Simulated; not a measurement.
# CaS (Oldhamite): band edges against volume

Wanted: the band edges of CaS (Oldhamite) over a range of volumes.

Calculated with an electronic-structure code; DFT PBE, scalar-relativistic, plane waves, PAW.

This is a report of a sequence of runs, with most program output left out.

The database entry behind the starting cell differs from later determinations by our own check (0.1 to 0.3 % short, probably kX units), so it need not match the best structure at ambient conditions.

**1. Set-up**

It takes space group Fm-3m (No. 225, cubic). Conventional cell: a = 5.686 Å, b = 5.686 Å, c = 5.686 Å, α = 90.00°, β = 90.00°, γ = 90.00°. Nearest to Ca lie 6 S at 2.84 Å. Nearest to S lie 6 Ca at 2.84 Å. Farther neighbours and most contacts between anions are not listed.

Coordinates:

```cif
data_structure
_symmetry_space_group_name_H-M 'P 1'
_symmetry_Int_Tables_number 1
_cell_length_a 4.0206
_cell_length_b 4.0206
_cell_length_c 4.0206
_cell_angle_alpha 60.000
_cell_angle_beta 60.000
_cell_angle_gamma 60.000
_cell_volume 45.96
loop_
_atom_site_label
_atom_site_type_symbol
_atom_site_fract_x
_atom_site_fract_y
_atom_site_fract_z
_atom_site_occupancy
Ca1 Ca 0.00000 0.00000 0.00000 1
S2 S 0.50000 0.50000 0.50000 1
```

**2. Run at the given cell**

The cell keeps its given size, so that the results do not carry the functional's error in volume. Symmetry or small forces leave the ions in place.

input.yaml reads:

```yaml
crystal:
  lattice:
    - [0.0, 2.843, 2.843]
    - [2.843, 0.0, 2.843]
    - [2.843, 2.843, 0.0]
  atoms:
    - { symbol: Ca, position: [0.0, 0.0, 0.0] }
    - { symbol: S, position: [0.5, 0.5, 0.5] }
kpoints:
  mp_grid: { grid: [8, 8, 8] }
hamiltonian:
  xc: pbe
scf:
  occupations: { method: gaussian, width: 0.02 }
output:
  forces: true
  stress: true
  eigenvalues: true
  populations: true
```

Launch:

```bash
$ dft run input.yaml --threads 4 --pin off --max-ram 8192MiB --backend cpu --events-out ev --progress --plain --runs-dir out
```

The job ended after 0.4 s (4 threads of Arm Neoverse V2, shared host; peak memory 0.29 GiB; 1.1 s of CPU time).

This step gave:

| Quantity | Value |
| --- | --- |
| free energy | -2723.2605 eV |
| pressure | 0.7954 GPa |
| energy per atom | -1361.6303 eV |
| volume per atom | 22.98 Å³ |
| VBM k | 0, 0, 0 |
| CBM k | 0, -0.5, -0.5 |
| gap on the ground-state mesh | 2.352 eV |
| direct gap on the ground-state mesh | 3.161 eV |

At this level the gap is 2.35 eV on the k-mesh of the self-consistent run, which can miss the band edges.

**3. Another volume, V/V0 1.06**

The next volume of the series.

The cell differs from the one that the last finished run ended in (a 4.021 → 4.099 Å, b 4.021 → 4.099 Å, c 4.021 → 4.099 Å).

input.yaml, the sections that differ from step 2:

```yaml
crystal:
  lattice:
    - [0.0, 2.8987592541, 2.8987592541]
    - [2.8987592541, 0.0, 2.8987592541]
    - [2.8987592541, 2.8987592541, 0.0]
  atoms:
    - { symbol: Ca, position: [0.0, 0.0, 0.0] }
    - { symbol: S, position: [0.5, 0.5, 0.5] }
output:
  forces: true
  stress: true
  eigenvalues: true
# kpoints, hamiltonian, scf: as in step 2
```

Wall time 0.35 s (4 threads); peak memory 0.29 GiB.

This step gave:

- free energy: -2723.2460 eV
- pressure: -2.322 GPa
- energy per atom: -1361.6230 eV
- volume per atom: 24.36 Å³
- gap on the ground-state mesh: 2.472 eV
- direct gap on the ground-state mesh: 3.240 eV

For the gap on the ground-state mesh, step 2 gave 2.35 eV; this run, with V/V0 1.06, gives 2.47 eV.

**4. Bands over the whole zone, band mesh 14×14×14, V/V0 1.06**

Transport needs the bands over the whole zone. They are solved at fixed density on 14×14×14 points, with empty bands.

input.yaml, the sections that differ from step 3:

```yaml
kpoints:
  mp_grid: { grid: [8, 8, 8] }
  band_path:
    path:
      - [[0.0, 0.0, 0.0], [0.5, 0.0, 0.5], [0.625, 0.25, 0.625]]
      - [[0.375, 0.375, 0.75], [0.0, 0.0, 0.0], [0.5, 0.5, 0.5], [0.5, 0.25, 0.75], [0.5, 0.0, 0.5]]
    npoints: 8
scf:
  occupations: { method: gaussian, width: 0.01 }
  n_extra_bands: 8
output:
  eigenvalues: true
  boltztrap: { nscf_kmesh: [14, 14, 14] }
checkpoint:
  read: start.run
  write: ck
  compress: false
  write_wavefunctions: false
  write_every: 100000
# crystal, hamiltonian: as in step 3
```

Elapsed: 0.93 s, on 4 threads; peak memory 0.28 GiB; 3.1 s of CPU time.

This step gave:

| Quantity | Value |
| --- | --- |
| gap on the ground-state mesh | 2.471 eV |
| direct gap on the ground-state mesh | 3.239 eV |

The electronic bands at the labelled points (eV, zero at the Fermi level of the run; v1 is the highest filled band, c1 the lowest empty one):

| point | v3 | v2 | v1 | c1 | c2 | c3 | c4 |
| --- | --- | --- | --- | --- | --- | --- | --- |
| Γ | -1.24 | -1.24 | -1.24 | 2.59 | 2.93 | 2.93 | 2.93 |
| halfway | -3.08 | -1.73 | -1.73 | 1.94 | 3.71 | 3.83 | 4.51 |
| X | -3.40 | -2.00 | -2.00 | 1.24 | 4.25 | 4.52 | 5.27 |
| halfway | -3.34 | -2.35 | -2.06 | 1.61 | 4.49 | 4.89 | 5.22 |
| U | -3.16 | -2.99 | -2.18 | 2.46 | 4.88 | 4.96 | 5.01 |
| jump to K | -3.16 | -2.99 | -2.18 | 2.46 | 4.88 | 4.96 | 5.01 |
| halfway | -3.21 | -2.06 | -2.04 | 3.33 | 3.66 | 3.84 | 4.46 |
| Γ | -1.24 | -1.24 | -1.24 | 2.59 | 2.93 | 2.93 | 2.93 |
| halfway | -2.96 | -1.84 | -1.84 | 2.99 | 3.67 | 3.67 | 4.69 |
| L | -4.14 | -2.28 | -2.28 | 3.87 | 4.64 | 4.78 | 4.78 |
| halfway | -3.71 | -2.63 | -2.31 | 3.66 | 3.96 | 5.00 | 5.26 |
| W | -2.92 | -2.92 | -2.68 | 3.52 | 3.52 | 4.59 | 4.95 |
| halfway | -3.28 | -2.36 | -2.36 | 1.98 | 4.42 | 4.89 | 5.12 |
| X | -3.40 | -2.00 | -2.00 | 1.24 | 4.25 | 4.52 | 5.27 |

On this path the gap is indirect, 2.47 eV, with the valence top at Γ and the conduction bottom at X. The least direct gap is 3.24 eV.

**5. Effective masses, V/V0 1.06**

Central differences along 13 directions give the curvature at each extremum. Two step lengths are used, which the caption names.

input.yaml, the sections that differ from step 4:

```yaml
kpoints:
  mp_grid: { grid: [8, 8, 8] }
output:
  eigenvalues: true
  eigenstates:
    kpoints:
      - [0.0, -0.5, -0.5]
      - [0.0, -0.496309185, -0.496309185]
      - [0.003690815, -0.5, -0.496309185]
      - [0.003690815, -0.496309185, -0.5]
      - [0.0026098, -0.4973902, -0.494780399]
      - [-0.0026098, -0.4973902, -0.5]
      - [0.0026098, -0.494780399, -0.4973902]
      - [-0.0026098, -0.5, -0.4973902]
      [... 98 more points cut here ...]
# crystal, hamiltonian, scf, checkpoint: as in step 4
```

It took 0.84 s on 4 threads; peak memory 0.29 GiB.

Numbers from this step:

```
gap                             : 2.471 eV
least direct gap at the extrema : 3.240 eV
```

Principal masses from central differences at 0.008 and 0.03 1/Å; none where several bands meet, where no mass tensor could be fitted or where the gap at the point is too small for a parabola. Band extrema:

```csv
band,point,k1,k2,k3,valleys in the zone,degeneracy,E - E_VBM (eV),direct gap there (eV),m1 (m_e),m2 (m_e),m3 (m_e),DOS mass of one valley (m_e),conductivity mass (m_e),non-parabolicity (1/eV)
conduction,X,0,-0.5,-0.5,3,1,2.471,3.24,0.329,0.329,1.45,0.54,0.443,-
valence,Γ,0,0,0,1,3,0,3.829,-,-,-,-,-,-
```

Cartesian directions of the cell. Directional masses, by row:

| band | point | branch from the edge | offset from the edge (eV) | m along 100 (m_e) | m along 010 (m_e) | m along 001 (m_e) | m along 110 (m_e) | m along 101 (m_e) | m along 011 (m_e) | m along 111 (m_e) |
| --- | --- | --- | --- | --- | --- | --- | --- | --- | --- | --- |
| conduction | X | 1 | 0 | 1.45 | 0.329 | 0.329 | 0.537 | 0.537 | 0.329 | 0.443 |
| valence | Γ | 1 | 0 | 1.28 | 1.28 | 1.28 | 1.28 | 1.28 | 1.28 | 0.931 |
| valence | Γ | 2 | 0 | 1.28 | 1.28 | 1.28 | 0.819 | 0.819 | 0.819 | 0.931 |
| valence | Γ | 3 | 0 | 0.234 | 0.234 | 0.234 | 0.261 | 0.261 | 0.261 | 0.272 |

The band alignment (eV, zero at the valence-band maximum):

|  | energy (eV) |
| --- | --- |
| conduction X | 2.47 |
| valence Γ | 0.00 |
| valence Γ | 0.00 |
| valence Γ | 0.00 |

At V/V0 = 1.06 the gap is 2.47 eV, from Γ to X.

**6. Another volume, V/V0 1.03**

The cell differs from the one that the last finished run ended in (a 4.099 → 4.060 Å, b 4.099 → 4.060 Å, c 4.099 → 4.060 Å).

input.yaml reads:

```yaml
crystal:
  lattice:
    - [0.0, 2.8711503456, 2.8711503456]
    - [2.8711503456, 0.0, 2.8711503456]
    - [2.8711503456, 2.8711503456, 0.0]
  atoms:
    - { symbol: Ca, position: [0.0, 0.0, 0.0] }
    - { symbol: S, position: [0.5, 0.5, 0.5] }
kpoints:
  mp_grid: { grid: [8, 8, 8] }
hamiltonian:
  xc: pbe
scf:
  occupations: { method: gaussian, width: 0.02 }
output:
  forces: true
  stress: true
  eigenvalues: true
```

Elapsed: 0.36 s, on 4 threads; peak memory 0.29 GiB.

The run ends at a pressure of -0.88 GPa.

**7. Band mesh and path, band mesh 14×14×14, V/V0 1.03**

input.yaml, the sections that differ from step 6:

```yaml
kpoints:
  mp_grid: { grid: [8, 8, 8] }
  band_path:
    path:
      - [[0.0, 0.0, 0.0], [0.5, 0.0, 0.5], [0.625, 0.25, 0.625]]
      - [[0.375, 0.375, 0.75], [0.0, 0.0, 0.0], [0.5, 0.5, 0.5], [0.5, 0.25, 0.75], [0.5, 0.0, 0.5]]
    npoints: 8
scf:
  occupations: { method: gaussian, width: 0.01 }
  n_extra_bands: 8
output:
  eigenvalues: true
  boltztrap: { nscf_kmesh: [14, 14, 14] }
checkpoint:
  read: start.run
  write: ck
  compress: false
  write_wavefunctions: false
  write_every: 100000
# crystal, hamiltonian: as in step 6
```

Wall time 0.97 s (4 threads); peak memory 0.28 GiB; 3.2 s of CPU time.

**8. Curvature at the band edges, V/V0 1.03**

input.yaml, the sections that differ from step 7:

```yaml
kpoints:
  mp_grid: { grid: [8, 8, 8] }
output:
  eigenvalues: true
  eigenstates:
    kpoints:
      - [0.0, -0.5, -0.5]
      - [0.0, -0.496344338, -0.496344338]
      - [0.003655662, -0.5, -0.496344338]
      - [0.003655662, -0.496344338, -0.5]
      - [0.002584944, -0.497415056, -0.494830113]
      - [-0.002584944, -0.497415056, -0.5]
      - [0.002584944, -0.494830113, -0.497415056]
      - [-0.002584944, -0.5, -0.497415056]
      [... 98 more points cut here ...]
# crystal, hamiltonian, scf, checkpoint: as in step 7
```

Run time: 0.89 s. Hardware: 4 threads; peak memory 0.28 GiB; 3 s of CPU time.

At V/V0 = 1.03 the gap is 2.42 eV, from Γ to X, against 2.47 eV (Γ to X) at 1.06.

**9. Another volume, V/V0 0.97**

The cell differs from the one that the last finished run ended in (a 4.060 → 3.980 Å, b 4.060 → 3.980 Å, c 4.060 → 3.980 Å).

input.yaml reads:

```yaml
crystal:
  lattice:
    - [0.0, 2.8142808648, 2.8142808648]
    - [2.8142808648, 0.0, 2.8142808648]
    - [2.8142808648, 2.8142808648, 0.0]
  atoms:
    - { symbol: Ca, position: [0.0, 0.0, 0.0] }
    - { symbol: S, position: [0.5, 0.5, 0.5] }
kpoints:
  mp_grid: { grid: [8, 8, 8] }
hamiltonian:
  xc: pbe
scf:
  occupations: { method: gaussian, width: 0.02 }
output:
  forces: true
  stress: true
  eigenvalues: true
```

The job ended after 0.35 s (4 threads; peak memory 0.28 GiB).

The run ends at a pressure of 2.75 GPa.

**10. Band mesh and path, band mesh 14×14×14, V/V0 0.97**

input.yaml, the sections that differ from step 9:

```yaml
kpoints:
  mp_grid: { grid: [8, 8, 8] }
  band_path:
    path:
      - [[0.0, 0.0, 0.0], [0.5, 0.0, 0.5], [0.625, 0.25, 0.625]]
      - [[0.375, 0.375, 0.75], [0.0, 0.0, 0.0], [0.5, 0.5, 0.5], [0.5, 0.25, 0.75], [0.5, 0.0, 0.5]]
    npoints: 8
scf:
  occupations: { method: gaussian, width: 0.01 }
  n_extra_bands: 8
output:
  eigenvalues: true
  boltztrap: { nscf_kmesh: [14, 14, 14] }
checkpoint:
  read: start.run
  write: ck
  compress: false
  write_wavefunctions: false
  write_every: 100000
# crystal, hamiltonian: as in step 9
```

The job ended after 0.99 s (4 threads; peak memory 0.27 GiB; 3.3 s of CPU time).

**11. Curvature at the band edges, V/V0 0.97**

input.yaml, the sections that differ from step 10:

```yaml
kpoints:
  mp_grid: { grid: [8, 8, 8] }
output:
  eigenvalues: true
  eigenstates:
    kpoints:
      - [0.0, -0.5, -0.5]
      - [0.0, -0.496416746, -0.496416746]
      - [0.003583254, -0.5, -0.496416746]
      - [0.003583254, -0.496416746, -0.5]
      - [0.002533743, -0.497466257, -0.494932514]
      - [-0.002533743, -0.497466257, -0.5]
      - [0.002533743, -0.494932514, -0.497466257]
      - [-0.002533743, -0.5, -0.497466257]
      [... 98 more points cut here ...]
# crystal, hamiltonian, scf, checkpoint: as in step 10
```

The job ended after 0.86 s (4 threads; peak memory 0.27 GiB; 2.8 s of CPU time).

Principal masses from central differences at 0.008 and 0.03 1/Å; none where several bands meet, where no mass tensor could be fitted or where the gap at the point is too small for a parabola. Band extrema:

| band | point | k1 | k2 | k3 | valleys in the zone | degeneracy | E - E_VBM (eV) | direct gap there (eV) | m1 (m_e) | m2 (m_e) | m3 (m_e) | DOS mass of one valley (m_e) | conductivity mass (m_e) | non-parabolicity (1/eV) |
| --- | --- | --- | --- | --- | --- | --- | --- | --- | --- | --- | --- | --- | --- | --- |
| conduction | X | 0 | -0.5 | -0.5 | 3 | 1 | 2.279 | 3.11 | 0.301 | 0.301 | 1.41 | 0.503 | 0.408 | - |
| valence | Γ | 0 | 0 | 0 | 1 | 3 | 0 | 4.156 | - | - | - | - | - | - |

At V/V0 = 0.97 the gap is 2.28 eV, from Γ to X, against 2.42 eV (Γ to X) at 1.03.

**12. Another volume, V/V0 0.94**

The cell differs from the one that the last finished run ended in (a 3.980 → 3.939 Å, b 3.980 → 3.939 Å, c 3.980 → 3.939 Å).

input.yaml reads:

```yaml
crystal:
  lattice:
    - [0.0, 2.7849633071, 2.7849633071]
    - [2.7849633071, 0.0, 2.7849633071]
    - [2.7849633071, 2.7849633071, 0.0]
  atoms:
    - { symbol: Ca, position: [0.0, 0.0, 0.0] }
    - { symbol: S, position: [0.5, 0.5, 0.5] }
kpoints:
  mp_grid: { grid: [8, 8, 8] }
hamiltonian:
  xc: pbe
scf:
  occupations: { method: gaussian, width: 0.02 }
output:
  forces: true
  stress: true
  eigenvalues: true
```

The job ended after 0.34 s (4 threads; peak memory 0.28 GiB; 0.97 s of CPU time).

The run ends at a pressure of 5.02 GPa.

**13. Band mesh and path, band mesh 14×14×14, V/V0 0.94**

input.yaml, the sections that differ from step 12:

```yaml
kpoints:
  mp_grid: { grid: [8, 8, 8] }
  band_path:
    path:
      - [[0.0, 0.0, 0.0], [0.5, 0.0, 0.5], [0.625, 0.25, 0.625]]
      - [[0.375, 0.375, 0.75], [0.0, 0.0, 0.0], [0.5, 0.5, 0.5], [0.5, 0.25, 0.75], [0.5, 0.0, 0.5]]
    npoints: 8
scf:
  occupations: { method: gaussian, width: 0.01 }
  n_extra_bands: 8
output:
  eigenvalues: true
  boltztrap: { nscf_kmesh: [14, 14, 14] }
checkpoint:
  read: start.run
  write: ck
  compress: false
  write_wavefunctions: false
  write_every: 100000
# crystal, hamiltonian: as in step 12
```

It took 0.9 s on 4 threads; peak memory 0.28 GiB; 3 s of CPU time.

**14. Effective masses, V/V0 0.94**

input.yaml, the sections that differ from step 13:

```yaml
kpoints:
  mp_grid: { grid: [8, 8, 8] }
output:
  eigenvalues: true
  eigenstates:
    kpoints:
      - [0.0, -0.5, -0.5]
      - [0.0, -0.496454075, -0.496454075]
      - [0.003545925, -0.5, -0.496454075]
      - [0.003545925, -0.496454075, -0.5]
      - [0.002507348, -0.497492652, -0.494985304]
      - [-0.002507348, -0.497492652, -0.5]
      - [0.002507348, -0.494985304, -0.497492652]
      - [-0.002507348, -0.5, -0.497492652]
      [... 98 more points cut here ...]
# crystal, hamiltonian, scf, checkpoint: as in step 13
```

Run time: 0.81 s. Hardware: 4 threads; peak memory 0.28 GiB; 2.7 s of CPU time.

At V/V0 = 0.94 the gap is 2.20 eV, from Γ to X, against 2.28 eV (Γ to X) at 0.97.

**15. Another volume, V/V0 0.9**

The cell differs from the one that the last finished run ended in (a 3.939 → 3.882 Å, b 3.939 → 3.882 Å, c 3.939 → 3.882 Å).

input.yaml reads:

```yaml
crystal:
  lattice:
    - [0.0, 2.7448863204, 2.7448863204]
    - [2.7448863204, 0.0, 2.7448863204]
    - [2.7448863204, 2.7448863204, 0.0]
  atoms:
    - { symbol: Ca, position: [0.0, 0.0, 0.0] }
    - { symbol: S, position: [0.5, 0.5, 0.5] }
kpoints:
  mp_grid: { grid: [8, 8, 8] }
hamiltonian:
  xc: pbe
scf:
  occupations: { method: gaussian, width: 0.02 }
output:
  forces: true
  stress: true
  eigenvalues: true
```

It took 0.34 s on 4 threads; peak memory 0.28 GiB.

The run ends at a pressure of 8.66 GPa.

**16. Bands over the whole zone, band mesh 16×16×16, V/V0 0.9**

input.yaml, the sections that differ from step 15:

```yaml
kpoints:
  mp_grid: { grid: [8, 8, 8] }
  band_path:
    path:
      - [[0.0, 0.0, 0.0], [0.5, 0.0, 0.5], [0.625, 0.25, 0.625]]
      - [[0.375, 0.375, 0.75], [0.0, 0.0, 0.0], [0.5, 0.5, 0.5], [0.5, 0.25, 0.75], [0.5, 0.0, 0.5]]
    npoints: 8
scf:
  occupations: { method: gaussian, width: 0.01 }
  n_extra_bands: 8
output:
  eigenvalues: true
  boltztrap: { nscf_kmesh: [16, 16, 16] }
checkpoint:
  read: start.run
  write: ck
  compress: false
  write_wavefunctions: false
  write_every: 100000
# crystal, hamiltonian: as in step 15
```

Elapsed: 1 s, on 4 threads; peak memory 0.28 GiB; 3.4 s of CPU time.

(Continued in part 2 of 2.)

[Launcher and loader lines and one remark on files are left out of these logs.]

[Logs are printed without paths, hosts, clocks, repeated set-up lines and the standing remarks that a program may print on its own settings, such as how far it seeks lower states.]

[Hosts, paths, dates, database ids (printed as entryN), source tags and the programs' standing remarks are cut or masked in the printed files.]
